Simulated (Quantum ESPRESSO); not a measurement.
# Bands by layer and vacuum level of the (110) face of hcp Be (28-atom slab), part 2 of 3

Aim: the bands that angle-resolved photoemission would see on the (110) face of hcp Be (28-atom slab), and the vacuum level.

Quantum ESPRESSO 7.5; DFT, PBEsol, plane waves, ultrasoft GBRV pseudopotentials, scalar-relativistic.

So far, work function, upper face (eV): step 4 (planar potential and vacuum level) 4.03.

## Step 6: Bands by layer

The bands are solved at chosen points on the fixed potential, and their plane-wave coefficients give each state's share by layer.

File bands.in:

```
&control
  calculation = 'bands'
  prefix = 'pes'
  outdir = './tmp'
  pseudo_dir = './pp'
  verbosity = 'high'
/
&system
  ibrav = 0
  nat = 28
  ntyp = 1
  ecutwfc = 40.0
  ecutrho = 200.0
  occupations = 'smearing'
  nbnd = 76
  smearing = 'fd'
  degauss = 0.00367
/
&electrons
  conv_thr = 1.7e-07
  mixing_beta = 0.3
  electron_maxstep = 120
  mixing_mode = 'local-TF'
  diago_full_acc = .true.
/
ATOMIC_SPECIES
Be 9.0122 be_pbesol_v1.4.uspp.F.UPF
CELL_PARAMETERS angstrom
 3.584199780 0.000000000 0.000000000
 0.000000000 3.958254040 0.000000000
 0.000000000 0.000000000 28.854449820
ATOMIC_POSITIONS crystal
Be 0.750000000 0.339951140 0.752961180
Be 0.250000000 0.660048860 0.752961180
Be 0.750000000 0.840738460 0.718329230
Be 0.250000000 0.159261540 0.718329230
Be 0.750000000 0.332341740 0.678033790
Be 0.250000000 0.667658260 0.678033790
Be 0.750000000 0.833045210 0.638113310
Be 0.250000000 0.166954790 0.638113310
[... 16 atom lines left out ...]
Be 0.750000000 0.340738460 0.281670770
Be 0.250000000 0.659261540 0.281670770
Be 0.750000000 0.839951140 0.247038820
Be 0.250000000 0.160048860 0.247038820
K_POINTS crystal
36
 0.50000000 0.00000000 0.00000000 1
 0.45000000 0.00000000 0.00000000 1
 0.40000000 0.00000000 0.00000000 1
 0.35000000 0.00000000 0.00000000 1
 0.30000000 0.00000000 0.00000000 1
 0.25000000 0.00000000 0.00000000 1
 ! [... 28 more points ...]
 0.50000000 0.12500000 0.00000000 1
 0.50000000 0.06250000 0.00000000 1
```

Command:

```sh
$ OMP_NUM_THREADS=1 mpirun -n 4 pw.x -nk 4 -in bands.in > bands.out
```

Elapsed: 3.3 min, on 4 MPI ranks of Arm Neoverse V1, shared host; 13 min of CPU time.

A(k,E), total over k along the path and E. Zero: Fermi level.

Values in eV⁻¹, 12 rows by 16 columns, each cell a mean:
```
1.2 3.5 7.4 6.9 4.6 4.2 3.3 3.7 2.9 3.5 2.0 2.0 2.6 2.7 4.2 0.7
2.2 5.6 2.7 3.9 2.5 3.9 4.1 2.1 4.6 4.2 3.4 3.8 3.8 3.8 5.1 3.0
7.9 3.5 2.0 2.7 6.7 6.7 7.4 7.8 6.3 3.3 2.5 2.4 2.5 3.0 3.7 7.7
2.8 1.9 1.7 3.0 3.3 3.7 5.5 4.1 1.7 0.9 1.6 1.8 1.7 1.3 1.3 2.8
1.4 2.8 3.2 3.5 3.1 3.6 3.1 4.4 3.7 0.5 0.2 0.2 0.1 0.2 0.2 0.6
4.9 3.9 4.3 3.4 3.7 4.3 2.8 4.2 5.6 4.2 0.5 0.2 0.2 0.2 1.7 4.9
4.4 5.0 4.6 4.9 4.6 2.7 3.2 3.2 4.2 5.4 4.6 3.1 3.1 3.8 4.5 4.4
4.7 4.2 3.8 4.3 4.5 3.6 2.2 0.9 0.6 3.7 4.2 3.4 2.2 3.6 4.7 4.4
1.9 2.4 3.9 4.4 3.7 3.0 2.0 1.9 1.9 2.6 5.2 4.8 4.9 5.0 4.8 2.3
1.8 2.0 2.4 1.4 1.2 2.1 1.9 1.3 1.3 1.9 4.0 5.4 5.3 5.3 2.7 2.0
1.9 2.5 1.9 1.0 1.0 1.9 2.1 2.0 1.5 1.9 2.4 5.7 6.8 3.9 2.1 2.0
2.4 2.5 1.1 1.0 1.0 1.0 2.5 2.2 2.4 2.2 2.7 4.0 5.7 3.3 2.6 2.0
```
Columns: k along the path (Å⁻¹) from 0 to 3.34 (not evenly spaced); rows upwards: E (eV) from -7.7 to 3.7.

A(k,E), top over k along the path and E. Zero: Fermi level.

Values in eV⁻¹, 12 rows by 16 columns, each cell a mean:
```
0.34 1.16 2.01 1.81 1.30 1.12 0.78 1.20 0.90 0.61 0.42 0.43 0.55 0.57 0.77 0.16
0.53 1.18 0.41 0.65 0.76 1.04 1.15 0.51 0.83 0.70 0.48 0.49 0.48 0.52 0.84 0.64
1.57 0.64 0.48 0.58 1.21 1.24 1.65 1.55 1.36 1.14 0.96 0.95 1.03 1.19 1.15 1.59
0.61 0.43 0.45 0.84 0.67 0.77 1.06 0.94 0.44 0.31 0.65 0.76 0.73 0.51 0.44 0.65
0.32 0.77 0.91 0.71 0.69 0.82 0.62 1.00 0.94 0.13 0.05 0.05 0.05 0.05 0.06 0.15
1.21 0.92 0.94 0.79 0.91 0.97 0.68 0.90 1.28 1.15 0.15 0.06 0.06 0.08 0.52 1.26
1.14 1.23 1.07 1.19 1.11 0.65 0.88 0.74 0.82 1.27 1.41 1.18 1.25 1.40 1.25 1.13
0.81 0.81 0.79 0.97 1.05 0.88 0.40 0.22 0.14 0.63 0.87 0.72 0.52 0.60 1.00 0.76
0.41 0.43 0.79 0.82 0.63 0.60 0.53 0.57 0.59 0.65 1.12 0.89 0.75 1.06 0.88 0.49
0.37 0.46 0.54 0.22 0.21 0.43 0.39 0.25 0.24 0.33 0.61 1.13 1.22 1.03 0.48 0.41
0.40 0.57 0.33 0.25 0.25 0.35 0.48 0.38 0.28 0.37 0.49 1.12 1.51 0.76 0.45 0.42
0.59 0.44 0.20 0.21 0.20 0.21 0.45 0.50 0.54 0.54 0.70 0.79 0.78 0.80 0.66 0.52
```
Columns: k along the path (Å⁻¹) from 0 to 3.34 (not evenly spaced); rows upwards: E (eV) from -7.7 to 3.7.

A(k,E), middle over k along the path and E. Zero: Fermi level.

Values in eV⁻¹, 12 rows by 16 columns, each cell a mean:
```
0.35 0.73 1.95 1.91 1.14 1.17 1.00 0.81 0.76 1.39 0.69 0.59 0.76 0.81 1.52 0.23
0.71 2.00 1.18 1.56 0.60 1.11 1.19 0.61 1.77 1.94 1.74 2.00 2.04 1.96 2.29 1.12
2.91 1.39 0.68 1.01 2.74 2.63 2.56 2.84 2.10 0.51 0.31 0.28 0.27 0.35 0.83 2.82
0.94 0.60 0.50 0.77 1.24 1.27 2.00 1.37 0.50 0.12 0.16 0.15 0.14 0.14 0.24 0.86
0.39 0.65 0.75 1.27 0.97 1.21 1.10 1.43 1.16 0.13 0.04 0.03 0.03 0.03 0.06 0.19
1.55 1.37 1.55 1.06 1.10 1.41 1.03 1.57 1.90 1.14 0.10 0.04 0.04 0.05 0.36 1.44
1.31 1.58 1.48 1.51 1.50 0.94 0.92 1.05 1.56 1.84 0.95 0.38 0.33 0.44 1.21 1.41
1.86 1.57 1.39 1.61 1.56 1.03 0.84 0.31 0.18 1.44 1.72 1.27 0.77 1.67 1.77 1.70
0.70 0.94 1.44 1.57 1.45 1.18 0.50 0.43 0.49 0.84 1.74 1.83 2.02 1.78 1.86 0.90
0.60 0.69 0.86 0.62 0.51 0.77 0.75 0.54 0.52 0.76 1.69 1.83 1.81 1.91 1.05 0.68
0.59 0.84 0.74 0.37 0.37 0.76 0.71 0.69 0.55 0.58 0.77 2.24 2.41 1.56 0.65 0.60
0.84 0.90 0.40 0.32 0.32 0.35 0.93 0.72 0.80 0.81 0.99 1.45 2.46 1.07 0.96 0.79
```
Columns: k along the path (Å⁻¹) from 0 to 3.34 (not evenly spaced); rows upwards: E (eV) from -7.7 to 3.7.

Peaks of A(k,E) at the labelled points: for each region the eleven nearest the zero at most, each over 6 % of that point's highest, and the highest may be left out; weight and spread sum the levels within three half widths or 0.3 eV, so near peaks share levels. Peaks of the spectral function, the first 40 of 126 rows:

```
point  weight on  E (eV)  A (1/eV)  weight near the peak  rms spread of levels (eV)
    X      total   -4.14     6.712                     2                          0
    X      total   -3.46     7.236                     2                          0
    X      total   -3.08     8.127                     4                      0.117
    X      total   -2.86     8.164                     4                      0.117
    X      total   -2.48      7.31                     2                          0
    X      total   -1.72     11.68                     4                      0.036
    X      total   -1.12     6.873                     2                          0
    X      total    0.38     6.964                     2                          0
    X      total    0.86     7.716                     2                          0
    X      total    1.52     15.32                     6                      0.074
    X      total    2.74     6.538                     2                          0
    X        top   -3.46     0.652                  0.14                          0
    X        top   -3.08     1.733                 0.944                      0.117
    X        top   -2.86     2.055                 0.944                      0.117
    X        top   -2.48     2.095                 0.589                          0
    X        top   -1.72     3.035                 1.039                      0.036
    X        top   -1.12     1.571                 0.454                          0
    X        top    0.38     1.499                 0.431                          0
    X        top    0.86     1.654                 0.431                          0
    X        top    1.24     2.142                  1.62                      0.133
    X        top    1.52     3.088                 1.185                      0.074
    X        top    2.74     1.626                   0.5                          0
    X     middle   -3.46     4.119                 1.224                          0
    X     middle   -3.08     1.934                 0.996                      0.115
    X     middle   -2.86     2.401                 0.996                      0.115
    X     middle   -2.48      2.26                 0.618                          0
    X     middle    -1.7     3.833                 1.317                      0.036
    X     middle   -1.12     1.921                  0.55                          0
    X     middle    0.38     2.138                 0.601                          0
    X     middle    0.86      3.04                 0.809                          0
    X     middle    1.38     5.302                 2.825                      0.117
    X     middle     1.5     4.967                 2.825                      0.117
    X     middle    2.74     2.361                 0.723                          0
    Γ      total   -2.36     9.118                     3                      0.038
    Γ      total   -1.68     4.983                     2                      0.073
    Γ      total   -1.56     5.111                     3                       0.17
    Γ      total   -1.28     4.395                     2                      0.132
    Γ      total   -0.94     4.754                     2                      0.083
    Γ      total    -0.8     4.641                     2                      0.083
    Γ      total   -0.06     7.607                     3                      0.072
```

States with weight above 0.08 nearest the zero at X of the zone, within the window kept, -8.0 to 3.8 eV (levels that the program groups as degenerate share a row):

```
E (eV)  weight, total  weight, top  weight, middle
 -2.49           2.00         0.59            0.62
 -1.75           2.00         0.57            0.61
 -1.68           2.00         0.46            0.70
 -1.13           2.00         0.45            0.55
  0.39           2.00         0.43            0.60
  0.86           2.00         0.43            0.81
  1.21           2.00         0.43            0.61
  1.37           2.00         0.38            1.10
  1.51           2.00         0.33            0.75
  1.53           2.00         0.48            0.36
```

States with weight above 0.08 nearest the zero at Y of the zone, within the window kept, -8.0 to 3.8 eV (levels that the program groups as degenerate share a row):

```
E (eV)  weight, total  weight, top  weight, middle
 -1.67           2.00         0.48            0.69
 -1.54           2.00         0.41            0.40
 -0.92           2.00         0.57            0.63
 -0.40           2.00         0.48            0.58
 -0.10           2.00         0.52            0.75
  0.76           2.00         0.49            0.66
  0.94           2.00         0.42            0.56
  1.35           2.00         0.06            1.49
  1.39           2.00         0.43            0.59
  1.53           2.00         0.59            0.26
```

States with weight above 0.08 nearest the zero at S of the zone, within the window kept, -8.0 to 3.8 eV (levels that the program groups as degenerate share a row):

```
E (eV)  weight, total  weight, top  weight, middle
 -7.18           4.00         0.25            2.52
 -6.86           4.00         0.76            0.88
 -6.34           4.00         1.09            1.31
 -5.69           4.00         1.03            1.54
 -4.89           4.00         0.77            1.12
 -4.05           4.00         0.44            2.11
 -2.85           4.00         1.64            0.38
  0.90           4.00         1.75            0.23
  2.24           4.00         0.47            2.22
  3.68           4.00         0.87            1.12
```

## Step 7: Before relaxation: self-consistent run

The unrelaxed cell shows how much of the result comes from relaxation.

File scf.in:

```
&control
  calculation = 'scf'
  prefix = 'pes'
  outdir = './tmp'
  pseudo_dir = './pp'
  tprnfor = .true.
/
&system
  ibrav = 0
  nat = 28
  ntyp = 1
  ecutwfc = 40.0
  ecutrho = 200.0
  occupations = 'smearing'
  nbnd = 76
  smearing = 'fd'
  degauss = 0.00367
/
&electrons
  conv_thr = 1.7e-07
  mixing_beta = 0.3
  electron_maxstep = 120
  mixing_mode = 'local-TF'
/
ATOMIC_SPECIES
Be 9.0122 be_pbesol_v1.4.uspp.F.UPF
CELL_PARAMETERS angstrom
 3.584200000 0.000000000 0.000000000
 0.000000000 3.958255711 0.000000000
 0.000000000 0.000000000 28.854450000
ATOMIC_POSITIONS crystal
Be 0.750000000 0.333333333 0.757403104
Be 0.250000000 0.666666667 0.757403104
Be 0.750000000 0.833333333 0.717802627
Be 0.250000000 0.166666667 0.717802627
Be 0.750000000 0.333333333 0.678202149
Be 0.250000000 0.666666667 0.678202149
Be 0.750000000 0.833333333 0.638601671
Be 0.250000000 0.166666667 0.638601671
[... 16 atom lines left out ...]
Be 0.750000000 0.333333333 0.282197373
Be 0.250000000 0.666666667 0.282197373
Be 0.750000000 0.833333333 0.242596896
Be 0.250000000 0.166666667 0.242596896
K_POINTS automatic
10 10 1 0 0 0
```

Command:

```sh
$ OMP_NUM_THREADS=1 mpirun -n 4 pw.x -nk 4 -in scf.in > scf.out
```

It took 6.9 min on 4 MPI ranks.

This step gave:

```
free energy  : -10700.3481 eV
Fermi energy : 2.974 eV
```

## Step 8: Before relaxation: planar potential

File pp.in:

```
&inputpp
  prefix = 'pes'
  outdir = './tmp'
  filplot = 'v.dat'
  plot_num = 11
/
```

File average.in:

```
1
v.dat
1.0
400
3
3.779
```

Command:

```sh
$ OMP_NUM_THREADS=1 pp.x -in pp.in > pp.out
$ OMP_NUM_THREADS=1 average.x < average.in > average.out
```

Elapsed: 1.9 s, on 1 MPI rank.

Numbers from this step:

```
work function, upper face : 4.002 eV
work function, lower face : 4.002 eV
```

From the Fermi level. Table of planar mean, electrostatic potential by z:

```
z (Å)  planar mean, electrostatic potential (eV)
    0                                       4.00
    1                                       4.00
    2                                       4.00
    3                                       4.00
    4                                       3.98
    5                                       3.80
    6                                       1.83
    7                                      -4.95
    8                                      -5.40
    9                                      -5.81
   10                                      -5.73
   11                                      -5.61
   12                                      -5.75
   13                                      -5.88
   14                                      -5.72
   15                                      -5.60
   16                                      -5.70
   17                                      -5.88
   18                                      -5.75
   19                                      -5.59
   20                                      -5.66
   21                                      -5.57
   22                                      -4.69
   23                                       2.45
   24                                       3.86
   25                                       3.99
   26                                       4.00
   27                                       4.00
   28                                       4.00
```

Between step 4 and this run (other positions) the value for the work function, upper face moves from 4.03 eV to 4.00 eV.

## Step 9: Projected DOS and spectra

File projwfc.in:

```
&projwfc
  prefix = 'pes'
  outdir = './tmp'
  filpdos = 'pes'
  ngauss = 0
  degauss = 0.01102
  DeltaE = 0.05
  Emin = -27.03
  Emax = 14.97
/
```

Command:

```sh
$ OMP_NUM_THREADS=1 mpirun -n 4 projwfc.x -in projwfc.in > projwfc.out
```

Elapsed: 11 s, on 4 MPI ranks; 44 s of CPU time.

Numbers from this step:

| Property | Result |
| --- | --- |
| share of occupied states in no projected shell | 0.0034 of the occupied states in the window |
| DOS at the Fermi level | 2.237 states/eV/cell |

The DOS has structure finer than the step of the table below, so its rows give means over 0.5 eV, whole bins alone (the curve runs from -12.9 to 3.57 eV). Peaks (eV: height): total -5.43: 7.15, -4.13: 8.03, -2.93: 9.52, 0.87: 8.68, 2.17: 11.9; Be 2p -5.43: 5.72, -4.13: 6.88, -2.93: 8.37, -2.33: 8.31, -1.53: 7.26, 0.97: 6.72, 2.27: 8.29; Be 2s -6.23: 1.43, 0.77: 2.03, 2.17: 3.53.

The DOS by E, zero at the Fermi level; means over each step; values in states/eV/cell:

```
E (eV)    total    Be 2p    Be 2s
 -12.0        0        0        0
 -11.5  0.00926  0.00121  0.00805
 -11.0    0.628    0.159    0.469
 -10.5     1.59    0.662    0.925
 -10.0     2.28     1.21     1.07
  -9.5     2.81     1.69     1.12
  -9.0     3.20     2.07     1.13
  -8.5     3.76     2.55     1.21
  -8.0     4.02     2.84     1.18
  -7.5     4.53     3.28     1.24
  -7.0     5.01     3.71     1.29
  -6.5     5.02     3.81     1.19
  -6.0     5.75     4.43     1.30
  -5.5     6.31     5.02     1.27
  -5.0     6.12     4.99     1.11
  -4.5     7.28     6.10     1.15
  -4.0     7.58     6.58    0.967
  -3.5     6.92     6.14    0.755
  -3.0     8.10     7.10    0.957
  -2.5     8.66     7.63    0.979
  -2.0     7.33     6.64    0.655
  -1.5     6.77     6.20    0.532
  -1.0     3.95     3.74    0.192
  -0.5     3.23     3.03    0.182
   0.0     2.34     2.22    0.106
   0.5     3.62     2.94    0.650
   1.0     8.06     6.11     1.87
   1.5     7.70     5.82     1.79
   2.0     10.1     7.16     2.74
   2.5     9.15     6.68     2.30
   3.0     5.79     4.61    0.984
```

Maxima picked by a test of local sharpness, so broad peaks and shoulders can be missing; peaks within 0.45 eV of a curve's cut are left out. Valence peaks, by row, the first 40 of 51 rows:

```
photon energy (eV)  binding energy (eV)  height (% of the maximum within 13 eV)  main shell  its share (%)
              21.2                9.254                                   38.89       Be 2s          52.96
              21.2                8.204                                   48.38       Be 2p          54.83
              21.2                6.904                                   60.67       Be 2p          61.15
              21.2                6.154                                   67.65       Be 2p          63.09
              21.2                5.404                                   75.51       Be 2p           67.7
              21.2                4.704                                   80.44       Be 2p          71.02
              21.2                4.154                                   86.29       Be 2p          75.53
              21.2                3.454                                   75.32       Be 2p          80.04
              21.2                2.904                                   98.93       Be 2p          79.98
              21.2                2.404                                     100       Be 2p          80.81
              21.2                1.554                                   82.34       Be 2p          86.13
              21.2               0.7535                                   44.71       Be 2p          90.87
                60                9.954                                    35.1       Be 2s           87.2
                60                9.254                                   45.29       Be 2s          83.51
                60                8.204                                   54.76       Be 2s          78.99
                60                6.954                                   64.51       Be 2s          74.82
                60                6.104                                   74.43       Be 2s          74.03
                60                5.404                                   74.95       Be 2s          70.17
                60                4.754                                   80.21       Be 2s          68.17
                60                4.154                                   82.35       Be 2s          62.25
                60                3.454                                   64.78       Be 2s          57.19
                60                2.904                                   89.95       Be 2s          53.95
                60                2.504                                     100       Be 2s          55.58
                60                1.804                                   71.55       Be 2p          55.33
                60               0.7035                                   32.09       Be 2p          70.71
              1487                   10                                   77.98       Be 2s          99.61
              1487                9.254                                   86.48       Be 2s          99.43
              1487                8.204                                   89.85       Be 2s          99.22
              1487                7.454                                   90.46       Be 2s           99.1
              1487                6.904                                    96.5       Be 2s          98.99
              1487                6.204                                     100       Be 2s          98.89
              1487                5.404                                   98.53       Be 2s          98.63
              1487                4.754                                   92.36       Be 2s           98.4
              1487                4.204                                   82.56       Be 2s          97.99
              1487                2.954                                   79.02       Be 2s          97.53
              1487                2.554                                   79.37       Be 2s          97.64
              1487                1.554                                   44.91       Be 2s          96.15
              1487               0.7035                                   17.25       Be 2s          94.34
              9252                   10                                   80.17       Be 2s          99.94
              9252                9.254                                   88.14       Be 2s          99.91
```

Spectra as before, but with a recipe of its own (widths, and in some runs the light), which changes peak heights and what is resolved: Gaussian 0.15 eV, Lorentzian 0.05 eV plus 0 times the binding energy, linear light, analyser at 30°, emission 60° from the normal, Fermi edge at 20 K; some photon energies differ too.

Side by side:

```
                               quantity  this run  base run  difference
DOS at the Fermi level (states/eV/cell)    2.2369     2.977      -0.740
```

[end of part 2 of 3]

[Logs are printed without paths, hosts, clocks, repeated set-up lines and the standing remarks that a program may print on its own settings, such as how far it seeks lower states.]

[Hosts, paths, dates, database ids (printed as entryN), source tags and the programs' standing remarks are cut or masked in the printed files.]

[Maps of the electrostatic potential energy from the unnamed code leave out the sawtooth potential of an applied field or a dipole correction, so their vacuum need not be flat; work functions include it.]
